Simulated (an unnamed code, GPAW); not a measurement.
# YCl (model structure): what the settings do to the optical spectrum

How far do the settings move the optical read-outs of YCl (model structure)? The structure is a model built here, which may or may not match a known phase. The cell is first relaxed with the unnamed code.

Program: GPAW 26.7.0. Level of theory: DFT, LDA, plane-wave PAW (GPAW data sets), scalar-relativistic, RPA, optical limit. Results are calculated unless marked as measured.

**1. Set-up**

The cell holds 4 atoms: 2 Y and 2 Cl. Its edges and angles: a = 3.703 Å, b = 3.703 Å, c = 36.171 Å, α = 90.0°, β = 90.0°, γ = 60.0°. All Sc replaced by Y in a single layer of ScCl. Vacuum lies along c. The height across the vacuum is the one that the program set for its solve, not the one typed.

**2. Relaxation**

Spectra hang on bond lengths, so the cell is first brought to its minimum.

This step: DFT, LDA, plane-wave PAW, default files, scalar-relativistic, relaxation (unnamed code).

input.yaml reads:

```yaml
crystal:
  lattice:
    - [3.7028308812, 0.0, 0.0]
    - [1.8514154406, 3.206745609, 0.0]
    - [0.0, 0.0, 21.801412]
  atoms:
    - { symbol: "Y", position: [0.6666666667, 0.6666666667, 0.43856383] }
    - { symbol: "Y", position: [0.3333333333, 0.3333333333, 0.56143617] }
    - { symbol: Cl, position: [0.0, 0.0, 0.35814385] }
    - { symbol: Cl, position: [0.0, 0.0, 0.64185615] }
  periodic: [true, true, false]
kpoints:
  mp_grid: { grid: [7, 7, 1] }
scf:
  occupations: { method: fermi_dirac, width: 0.05 }
hamiltonian:
  xc: lda
output:
  forces: true
  stress: true
relax:
  f_tol: 0.02
  max_steps: 50
  cell: {}
```

Started as:

```console
$ dft run input.yaml --threads 1 --pin off --max-ram 4096MiB --backend cpu --events-out ev --progress --plain --runs-dir out
```

Numbers of over 12 decimals in the logs are rounded to 6 here.

The log of the run:

```text
[...]
F+E_penalty+E_count = -9585.16822090 eV   max|allowed force component| = 6.331e-4 eV/Å   (the final SCF, on the basis selected at the relaxed cell)
  cell:  # Å, volume = 408.8837 Å³
    - [3.612904, 0.0, 0.0]
    - [1.806452, 3.128866, 0.0]
    - [0.0, 0.0, 36.170657]
  atoms:
    - { symbol: Y, position: [0.666667, 0.666667, 0.262811] }
    - { symbol: Y, position: [0.333333, 0.333333, 0.339926] }
    - { symbol: Cl, position: [0, 0, 0.214843] }
    - { symbol: Cl, position: [0, 0, 0.387894] }
[key lines of the parts left out:]
SCF converged after 5 iterations
Free energy (F): -9585.168221 eV
Fermi energy:    -4.914252 eV
P = ½ c Tr σ = -0.0033 N/m
```

Wall time 30 s (1 thread of Arm Neoverse V2, shared host); peak memory 0.48 GiB.

With the open boundary the program solves in a cell lengthened to 36.2 Å along the normal; volumes below are of that cell.

The steps of the relaxation:

```tsv
step	energy less that of the first step (eV)	largest force component (eV/Å)	volume (Å³)
1	0.0000	0.7196	429.49
2	0.0830	1.1507	420.92
3	-0.0672	0.0996	414.36
4	-0.0716	0.0815	412.04
5	-0.0732	0.0067	409.23
6	-0.0732	0.0006	408.88
7*	-0.0731	0.0006	408.88
```

Relaxation steps marked * repeat the geometry before them on a plane-wave basis chosen anew for their cell, so energy and pressure can jump there. Relaxation step 2 was tried and not accepted.

Forces are held to the 12 operations that the run works with; a distortion that breaks them can't arise in this run.

```tsv
cell as run	before	after	change
a (Å)	3.703	3.613	-2.4 %
b (Å)	3.703	3.613	-2.4 %
```

The atoms that moved most (Å, along periodic axes as changes of fractional coordinates times the final cell, across vacuum about the mean position):

```tsv
atom	dx	dy	dz	length
Y1	0.000	0.000	-0.055	0.055
Y2	0.000	0.000	0.055	0.055
Cl3	0.000	0.000	-0.037	0.037
Cl4	0.000	0.000	0.037	0.037
```

The relaxed structure:

```
Y Cl
1.0
     3.61290    0.00000    0.00000
     1.80645    3.12887    0.00000
     0.00000    0.00000   36.17066
Y Cl
2 2
Cartesian
  3.6129 2.0859 9.5061
  1.8065 1.0430 12.2953
  0.0000 0.0000 7.7710
  0.0000 0.0000 14.0304
```

The relaxation ends with a largest force component of 6.3e-4 eV/Å.

**3. Ground state**

The self-consistent density comes first; it also tells whether there is a gap, which decides the occupations and the need for a Drude term.

This step: DFT, LDA, plane-wave PAW (GPAW data sets), scalar-relativistic, ground state (GPAW 26.7.0).

The cell differs from the one that the last finished run ended in (c 36.171 → 21.801 Å).

gs.py reads:

```python
from ase import Atoms
from ase.dft.bandgap import bandgap
from gpaw import GPAW, PW, FermiDirac

atoms = Atoms(['Y', 'Y', 'Cl', 'Cl'],
              cell=[[3.612903756898, -0.000000000029, 0.000000000000],
                    [1.806451878474, 3.128866434887, 0.000000000000],
                    [0.000000000000, 0.000000000000, 21.801412000000]],
              scaled_positions=[[0.666666666667, 0.666666666667, 0.436029701800],
                                [0.333333333333, 0.333333333333, 0.563970298200],
                                [0.000000000000, 1.000000000000, 0.356446126000],
                                [1.000000000000, 0.000000000000, 0.643553874000]],
              pbc=[True, True, False])
atoms.calc = GPAW(mode=PW(400), xc='LDA', kpts={'size': (7, 7, 1), 'gamma': True},
                  occupations=FermiDirac(0.05), maxiter=150, txt='gs.txt')
print('energy (eV)', atoms.get_potential_energy())
print('Fermi level (eV)', atoms.calc.get_fermi_level())
print('valence electrons', atoms.calc.get_number_of_electrons())
print('gap (eV)', bandgap(atoms.calc, output=None)[0])
print('direct gap (eV)', bandgap(atoms.calc, direct=True, output=None)[0])
atoms.calc.write('gs.gpw')
```

Started as:

```console
$ OMP_NUM_THREADS=1 python gs.py
```

The log of the run:

```text
__  _  _
 | _ |_)|_||  |
 |__||  | ||/\| - 26.7.0

Versions:
  Python: 3.12.14
  ASE:    3.29.0
  Numpy:  2.5.5
  Scipy:  1.18.1
  Libxc:  7.0.0

Input parameters:
  mode=PW(ecut=400.0),
  kpts=MonkhorstPack(size=(7, 7, 1), gamma=True),
  maxiter=150,
  occupations=Occupations(name='fermi-dirac', width=0.05, fixmagmom=False),
  xc=XC(name='LDA')

Diagonalizing LCAO Hamiltonian
Converting LCAO to pw mode

           Cl

[...]
|          0 |       -42.895 |     2.000 |
|        ... |               |           |
|         10 |        -5.994 |     2.000 |
|         11 |        -5.754 |     2.000 |
[...]
|         24 |         2.760 |     0.000 |
|         25 |         2.914 |     0.000 |

No gap
No difference between direct/indirect transitions
vacuum-level: 4.529  # V

--- standard output ---
energy (eV) -20.847790
Fermi level (eV) -0.384979
valence electrons 36.0
gap (eV) 0.0
direct gap (eV) 0.0
[key lines of the parts left out:]
Converged in 9 steps
Free energy:     -20.874063
dipole moment: (-40.596788, -23.438566, 0.000031)  # |e|*Ang
```

Read-outs, printed or worked out from the files:

- energy: -20.85 eV
- Fermi energy: -0.3850 eV
- electrons: 36

There are states at the Fermi level within the smearing, so the occupations stay smeared and the carriers get a Drude term.

**4. Bands for the response**

The response needs many more empty bands than the density does.

This step: DFT, LDA, plane-wave PAW (GPAW data sets), scalar-relativistic, bands at fixed density (GPAW 26.7.0).

nscf.py reads:

```python
from ase.dft.bandgap import bandgap
from gpaw import GPAW, FermiDirac

calc = GPAW('gs.gpw').fixed_density(kpts={'size': (24, 24, 1), 'gamma': True}, nbands=68, convergence={'bands': 62},
                                    occupations=FermiDirac(0.05), txt='nscf.txt')
print('gap (eV)', bandgap(calc, output=None)[0])
print('direct gap (eV)', bandgap(calc, direct=True, output=None)[0])
print('top band over the Fermi level (eV)', min(calc.get_eigenvalues(kpt=k)[61] for k in range(len(calc.get_ibz_k_points()))) - calc.get_fermi_level())
calc.write('full.gpw', mode='all')
```

Started as:

```console
$ OMP_NUM_THREADS=1 python nscf.py
```

The log of the run:

```text
Diagonalizing LCAO Hamiltonian
Converting LCAO to pw mode
convergence criteria:
- Maximum integral of absolute [eigenst]ate change: 4e-08 eV^2 / valence electron
maximum number of iterations: 150

SCF iterations
|iter     |      energy | eigst |  dens |
|iter:   1||             | +3.21 |       |
|iter:   2||             | +2.00 |       |
|iter:   3||             | +1.08 |       |
[...]
|iter:  20||             | -7.18 |       |
|iter:  21||             | -7.29 |       |
|iter:  22||             | -7.45c|       |
SCF steps: 22
  __  _  _
 | _ |_)|_||  |
 |__||  | ||/\| - 26.7.0

Versions:
  Python: 3.12.14
  ASE:    3.29.0
  Numpy:  2.5.5
  Scipy:  1.18.1
  Libxc:  7.0.0

Input parameters:
  mode=PW(ecut=400.0),
  convergence={'bands': 62},
  gpts=array([ 18,  18, 105]),
  kpts=MonkhorstPack(size=(24, 24, 1), gamma=True),
  maxiter=150,
  nbands=68,
  occupations=Occupations(name='fermi-dirac', width=0.05, fixmagmom=False),
  parallel={},
  xc=XC(name='LDA')

--- standard output ---
gap (eV) 0.0
direct gap (eV) 0.0
top band over the Fermi level (eV) 16.230445
```

**5. Dielectric function, RPA**

Local fields let the induced charge screen the field inside the cell, which as a rule lowers ε, most along directions where the density is uneven.

This step: DFT, LDA, plane-wave PAW (GPAW data sets), scalar-relativistic, RPA, optical limit (GPAW 26.7.0).

df.py reads:

```python
from gpaw.response.df import DielectricFunction

df = DielectricFunction('full.gpw', frequencies={'type': 'nonlinear', 'domega0': 0.03, 'omega2': 8},
                        ecut=80,
                        eta=0.1,
                        nbands=62,
                        truncation='2D',
                        rate=0.03,
                        txt='df.txt')
for direction in ['x', 'z']:
    df.get_polarizability(xc='RPA', direction=direction, filename=f'df_{direction}.csv')
```

Started as:

```console
$ OMP_NUM_THREADS=1 python df.py
```

The log of the run:

```text
Using integrator: PointIntegrator
NonLinearFrequencyDescriptor(from 0.000 to 62.066 eV, 492 points)
Nonperiodic BCs:  [False False  True]
Using integrator: PointIntegrator
NonLinearFrequencyDescriptor(from 0.000 to 62.066 eV, 492 points)
Nonperiodic BCs:  [False False  True]
Using integrator: PointIntegrator

Calculating chi0 body with:
    Ground state adapter containing:
    Number of spins: 1
    Number of kpoints: 576
    Number of irreducible kpoints: 61
    Number of completely occupied states: 16
    Number of partially occupied states: 19

[...]
Integral kind: spectral function wings

Calculating drude chi0 with:
    Number of frequency points:492
    Plasma frequency decay rate: 0.03 eV

    Ground state adapter containing:
    Number of spins: 1
    Number of kpoints: 576
    Number of irreducible kpoints: 61
    Number of completely occupied states: 16
    Number of partially occupied states: 19

Symmetries of q_c:
    Direct symmetries (Uq -> q): 12
    Indirect symmetries (TUq -> q): 0
In total 12 allowed symmetries.

61 groups of equivalent kpoints. 89.409722% reduction.

Integral kind: intraband
Plasma frequency:
[[0.92+0.j 0.  +0.j 0.  +0.j]
 [0.  +0.j 0.92+0.j 0.  +0.j]
 [0.  +0.j 0.  +0.j 0.01-0.j]]
```

This step gave:

| Quantity | Value |
| --- | --- |
| strongest absorbance peak | 5.659 eV |
| peak absorbance | 12.63 % |

Absorbance of the free sheet, E ∥ x against photon energy; read off at these points:

photon energy (eV), absorbance of the free sheet, E ∥ x (%) and a bar from the least value:
```
     0.50        6.3 #############
     1.00        1.7 #
     1.50        1.4 
     2.00        2.7 ###
     2.50        6.3 #############
     3.00        9.7 ######################
     3.10        9.8 ######################
     3.50        7.0 ###############
     4.00        3.7 ######
     4.50        4.6 #########
     5.00        6.7 ##############
     5.50       11.4 ###########################
     5.66       12.6 ##############################
     6.00       10.6 #########################
     6.50        9.5 ######################
     7.00        8.3 ###################
     7.50        7.4 ################
     8.00        8.6 ###################
     8.50        9.9 #######################
     8.70       10.3 ########################
     9.00        9.7 ######################
     9.28       10.6 #########################
     9.50       10.2 ########################
    10.00        9.1 #####################
    10.50        8.6 ###################
    11.00        8.4 ###################
    11.25        9.1 #####################
    11.50        7.6 #################
    12.00        5.7 ###########
    12.50        5.7 ############
    13.00        6.9 ###############
    13.50        7.3 ################
    14.00        6.9 ###############
    14.50        6.8 ###############
    15.00        5.9 ############
    15.50        5.8 ############
    16.00        5.6 ###########
```

The most distinct maxima of the absorbance of the free sheet, E ∥ x lie at 3.10, 5.66, 9.28 and 13.34 eV, the highest at 5.66 eV.

**6. Tetrahedron sum**

Tetrahedron integration interpolates energies linearly between mesh points.

df.py: that of step 5 with these lines changed.

```diff
@@ -7,5 +7,6 @@
                         truncation='2D',
+                        integrationmode='tetrahedron integration',
                         rate=0.03,
                         txt='df.txt')
-for direction in ['x', 'z']:
+for direction in ['x']:
     df.get_polarizability(xc='RPA', direction=direction, filename=f'df_{direction}.csv')
```

Started as:

```console
$ OMP_NUM_THREADS=1 python df.py
```

The log of the run:

```text
Using integrator: TetrahedronIntegrator
NonLinearFrequencyDescriptor(from 0.000 to 62.066 eV, 492 points)
Nonperiodic BCs:  [False False  True]
Using integrator: TetrahedronIntegrator
NonLinearFrequencyDescriptor(from 0.000 to 62.066 eV, 492 points)
Nonperiodic BCs:  [False False  True]
Using integrator: TetrahedronIntegrator

Calculating chi0 body with:
    Ground state adapter containing:
    Number of spins: 1
    Number of kpoints: 576
    Number of irreducible kpoints: 61
    Number of completely occupied states: 16
    Number of partially occupied states: 19

[...]
In total 12 allowed symmetries.

61 groups of equivalent kpoints. 89.409722% reduction.

Calculating drude chi0 with:
    Number of frequency points:492
    Plasma frequency decay rate: 0.03 eV

    Ground state adapter containing:
    Number of spins: 1
    Number of kpoints: 576
    Number of irreducible kpoints: 61
    Number of completely occupied states: 16
    Number of partially occupied states: 19

Symmetries of q_c:
    Direct symmetries (Uq -> q): 12
    Indirect symmetries (TUq -> q): 0
In total 12 allowed symmetries.

61 groups of equivalent kpoints. 89.409722% reduction.

Plasma frequency:
[[0.92-0.j 0.  +0.j 0.  -0.j]
 [0.  +0.j 0.92-0.j 0.  +0.j]
 [0.  +0.j 0.  +0.j 0.  +0.j]]
```

Read-outs, printed or worked out from the files:

* strongest absorbance peak: 5.667 eV
* peak absorbance: 12.07 %

The tetrahedron sum gives smoother curves; where it departs from the point sum, at least one of the two isn't converged on this mesh.

The runs together. The absorbance of the free sheet by photon energy; read off at these points:

```tsv
photon energy (eV)	base run (%)	tetrahedron sum (%)
0.50	6.30	6.94
1.00	1.66	1.84
1.50	1.38	1.44
2.00	2.66	2.77
2.50	6.33	6.50
3.00	9.72	9.68
3.10	9.80	9.81
3.50	7.05	7.32
4.00	3.74	3.80
4.50	4.58	4.73
5.00	6.74	6.91
5.50	11.4	11.3
5.66	12.6	12.1
6.00	10.6	11.0
6.50	9.53	10.1
7.00	8.32	7.69
7.50	7.37	6.95
8.00	8.64	8.11
8.50	9.94	9.80
8.70	10.3	9.82
9.00	9.66	9.26
9.28	10.6	10.7
9.50	10.2	10.2
10.00	9.12	9.07
10.50	8.62	8.84
11.00	8.40	8.58
11.25	9.12	9.17
11.50	7.61	7.85
12.00	5.68	5.76
12.50	5.71	5.70
13.00	6.92	7.32
13.50	7.27	7.77
14.00	6.94	6.82
14.50	6.81	6.25
15.00	5.85	5.71
15.50	5.77	5.77
16.00	5.59	5.65
```

The strongest peak hardly moves (5.659 to 5.667 eV).

**7. A changed input**

In this try the input is made faulty on purpose, to show what that does.

df.py: that of step 6 with these lines changed.

```diff
@@ -5,5 +5,4 @@
                         eta=0.1,
-                        nbands=62,
+                        nbands=122,
                         truncation='2D',
-                        integrationmode='tetrahedron integration',
                         rate=0.03,
```

Started as:

```console
$ OMP_NUM_THREADS=1 python df.py
```

The log of the run:

```text

--- standard output ---
[traceback left out]
AssertionError: (122, 68)
```

The run ended with an error.

The fault put into the input: more bands than the ground-state file holds.

The base run's input doesn't have this fault.

(Continued in part 2 of 2.)

[Machine, clock and banner lines and Python warnings are left out of the logs.]

[Logs are printed without paths, hosts, clocks, repeated set-up lines and the standing remarks that a program may print on its own settings, such as how far it seeks lower states.]

[Hosts, paths, dates, database ids (printed as entryN), source tags and the programs' standing remarks are cut or masked in the printed files.]
